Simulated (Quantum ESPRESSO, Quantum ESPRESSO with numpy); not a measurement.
# NaHO: deformation potentials from strained cells, part 2 of 2

Wanted: volume and shear deformation potentials of NaHO, with elastic constants from the same runs. The cell was relaxed beforehand at this level; its volume lies 5.7 % under that of the starting entry.

Quantum ESPRESSO 7.5; DFT PBEsol, scalar-relativistic, plane waves, GBRV ultrasoft pseudopotentials.

So far. Step 2 (Ground state): At this level the gap is 3.36 eV on the k-mesh of the self-consistent run, which can miss the band edges. Step 3 (Curvature at the band edges): The refined gap is 3.357 eV, within a few meV of the value on the ground-state mesh.

### 13. Strained cell: along z, +1 %

File bands.in:

```
&CONTROL
  verbosity = 'high'
  calculation   = 'bands'
  prefix        = 'x'
  outdir        = './tmp'
  pseudo_dir    = './pseudo'
/
&SYSTEM
  nbnd = 15
  ibrav       = 0
  nat         = 3
  ntyp        = 3
  ecutwfc     = 45.0
  ecutrho     = 270.0
  occupations = 'fixed'
/
&ELECTRONS
  diago_full_acc = .true.
  diago_thr_init = 1.0d-9
  conv_thr         = 1.0d-10
  mixing_beta      = 0.7
  electron_maxstep = 100
/
ATOMIC_SPECIES
 Na     22.9898  Na.upf
 H       1.0080  H.upf
 O      15.9990  O.upf
CELL_PARAMETERS angstrom
     1.878585722    1.084601972    2.488889547
    -1.878585722    1.084601972    2.488889547
     0.000000000   -2.169203944    2.488889547
ATOMIC_POSITIONS crystal
 Na     0.018115558   0.018115558   0.018115558
 H      0.613377922   0.613377922   0.613377922
 O      0.481711519   0.481711519   0.481711519
K_POINTS crystal
 2
   0.000000000  0.000000000  0.000000000 1
   0.000000000  0.000000000  0.000000000 1
```

Started as:

```sh
$ OMP_NUM_THREADS=1 mpirun -n 4 pw.x -nk 4 -in bands.in > bands.out
```

Run time: 0.99 s. Hardware: 4 MPI ranks of Arm Neoverse V2, shared host; peak memory 0.12 GiB.

From the highest filled level of the list; bands 1 to 8 are filled. Levels at the listed points:

```tsv
k1	k2	k3	band 6 (eV)	band 7 (eV)	band 8 (eV)	band 9 (eV)	band 10 (eV)	band 11 (eV)
0	0	0	-3.249	0	0	3.33	13.18	13.18
0	0	0	-3.249	0	0	3.33	13.18	13.18
```

### 14. Ground state of the strained cell: along z, -1 %

The cell differs from the one that the last finished run ended in (a 3.302 → 3.265 Å, b 3.302 → 3.265 Å, c 3.302 → 3.265 Å, α 69.4 → 70.3°, β 69.4 → 70.3°, γ 69.4 → 70.3°).

File relax.in:

```
&CONTROL
  calculation   = 'relax'
  prefix        = 'x'
  outdir        = './tmp'
  pseudo_dir    = './pseudo'
  tprnfor       = .true.
  tstress       = .true.
  forc_conv_thr = 1.5d-04
  etot_conv_thr = 1.0d-06
  nstep         = 40
/
&SYSTEM
  ibrav       = 0
  nat         = 3
  ntyp        = 3
  ecutwfc     = 45.0
  ecutrho     = 270.0
  occupations = 'fixed'
  nbnd        = 10
/
&ELECTRONS
  conv_thr         = 1.0d-10
  mixing_beta      = 0.7
  electron_maxstep = 100
/
&IONS
/
ATOMIC_SPECIES
 Na     22.9898  Na.upf
 H       1.0080  H.upf
 O      15.9990  O.upf
CELL_PARAMETERS angstrom
     1.878585722    1.084601972    2.439604605
    -1.878585722    1.084601972    2.439604605
     0.000000000   -2.169203944    2.439604605
ATOMIC_POSITIONS crystal
 Na     0.017085973   0.017085973   0.017085973
 H      0.614552942   0.614552942   0.614552942
 O      0.481566085   0.481566085   0.481566085
K_POINTS automatic
 6 6 6 0 0 0
```

Started as:

```sh
$ OMP_NUM_THREADS=1 mpirun -n 4 pw.x -nk 4 -in relax.in > relax.out
```

The job ended after 14 s (4 MPI ranks; peak memory 0.12 GiB).

The relaxation ends 0.8 meV an atom lower, with a largest force of 0.0032 eV/Å.

### 15. Strained cell: along z, -1 %

Edit bands.in of step 13 so:

```diff
@@ -28,9 +28,9 @@
 CELL_PARAMETERS angstrom
-     1.878585722    1.084601972    2.488889547
-    -1.878585722    1.084601972    2.488889547
-     0.000000000   -2.169203944    2.488889547
+     1.878585722    1.084601972    2.439604605
+    -1.878585722    1.084601972    2.439604605
+     0.000000000   -2.169203944    2.439604605
 ATOMIC_POSITIONS crystal
- Na     0.018115558   0.018115558   0.018115558
- H      0.613377922   0.613377922   0.613377922
- O      0.481711519   0.481711519   0.481711519
+ Na     0.016128075   0.016128075   0.016128075
+ H      0.615701817   0.615701817   0.615701817
+ O      0.481375108   0.481375108   0.481375108
 K_POINTS crystal
```

Started as:

```sh
$ OMP_NUM_THREADS=1 mpirun -n 4 pw.x -nk 4 -in bands.in > bands.out
```

It took 0.99 s on 4 MPI ranks; peak memory 0.12 GiB.

From the highest filled level of the list; bands 1 to 8 are filled. Levels at the listed points:

```tsv
k1	k2	k3	band 6 (eV)	band 7 (eV)	band 8 (eV)	band 9 (eV)	band 10 (eV)	band 11 (eV)
0	0	0	-3.222	0	0	3.384	13.14	13.14
0	0	0	-3.222	0	0	3.384	13.14	13.14
```

### 16. Deformation potentials

Levels of different cells share no zero. Differences between bands need none; single edges are taken against the potential at the nuclei and a deep semicore band.

This step: DFT PBEsol, scalar-relativistic, plane waves, GBRV ultrasoft pseudopotentials (Quantum ESPRESSO with numpy post-processing).

This step gave:

| Item | Value |
| --- | --- |
| modulus for uniform scaling (Voigt) | 33.5 GPa |
| conduction volume potential | -1.844 eV, from the deepest semicore band |
| valence volume potential | 1.625 eV, from the deepest semicore band |
| longitudinal constants | 37.4, 37.4, 50.3 GPa, along x, y and z of the run's Cartesian frame, ions relaxed |
| effective acoustic potentials | 1.82, 1.74 eV, electrons and holes, as the scattering model takes them: the volume part, with a shear part where a uniaxial potential or b and d were obtained; below cubic symmetry the r.m.s. over the strain directions that were run, each counted once |
| bulk modulus | 32.2 GPa |
| volume deformation potential of the gap | -3.469 eV, dE_gap/dlnV |
| pressure coefficient of the gap | 102.9 meV/GPa |

Central differences at +-0.01; hydro per unit volume strain; mean over a degenerate set; potential at the nuclei: smooth potential under a Gaussian of 0.2 Å, mean over atoms; neither reference gives absolute potentials. Deformation, by row:

```tsv
strain	band	point	kx (Å⁻¹)	ky (Å⁻¹)	kz (Å⁻¹)	dE/d(strain), from the electrostatic potential at the nuclei (eV)	the same from the deepest semicore band (eV)	lowest branch less the mean (eV)	highest branch less the mean (eV)
hydro	conduction	Γ	0	0	0	-3.462	-1.844	-	-
hydro	valence	Γ	0	0	0	0.007	1.625	0	0
xx	conduction	Γ	0	0	0	-3.832	-1.629	-	-
xx	valence	Γ	0	0	0	0.035	2.238	-0.737	0.737
zz	conduction	Γ	0	0	0	-2.542	-1.999	-	-
zz	valence	Γ	0	0	0	0.181	0.724	0	0
```

One per cent more volume, by uniform scaling, moves the gap of 3.36 eV by -35 meV.

### 17. Results

| Quantity | Value |
| --- | --- |
| modulus for uniform scaling (Voigt) | 33.5 GPa |
| conduction volume potential | -1.844 eV, from the deepest semicore band |
| valence volume potential | 1.625 eV, from the deepest semicore band |
| longitudinal constants | 37.4, 37.4, 50.3 GPa, along x, y and z of the run's Cartesian frame, ions relaxed |
| effective acoustic potentials | 1.82, 1.74 eV, electrons and holes, as the scattering model takes them: the volume part, with a shear part where a uniaxial potential or b and d were obtained; below cubic symmetry the r.m.s. over the strain directions that were run, each counted once |
| bulk modulus | 32.2 GPa |
| volume deformation potential of the gap | -3.469 eV, dE_gap/dlnV |
| pressure coefficient of the gap | 102.9 meV/GPa |

**Reading.** The gap changes by -3.47 eV per unit of uniform volume strain, and by 103 meV per GPa of hydrostatic pressure. Uniform shrinking of the cell opens the gap. Differences between bands need no reference. Shifts of a single edge depend on the reference, and neither one used here is absolute. An elastic constant combination is negative: this structure is mechanically unstable. Below cubic symmetry pressure strains the axes unequally, so the pressure coefficient is built from the potentials along the axes and differs from −a/B.

[Launcher and loader lines and one remark on files are left out of these logs.]

[Logs are printed without paths, hosts, clocks, repeated set-up lines and the standing remarks that a program may print on its own settings, such as how far it seeks lower states.]

[Hosts, paths, dates, database ids (printed as entryN), source tags and the programs' standing remarks are cut or masked in the printed files.]
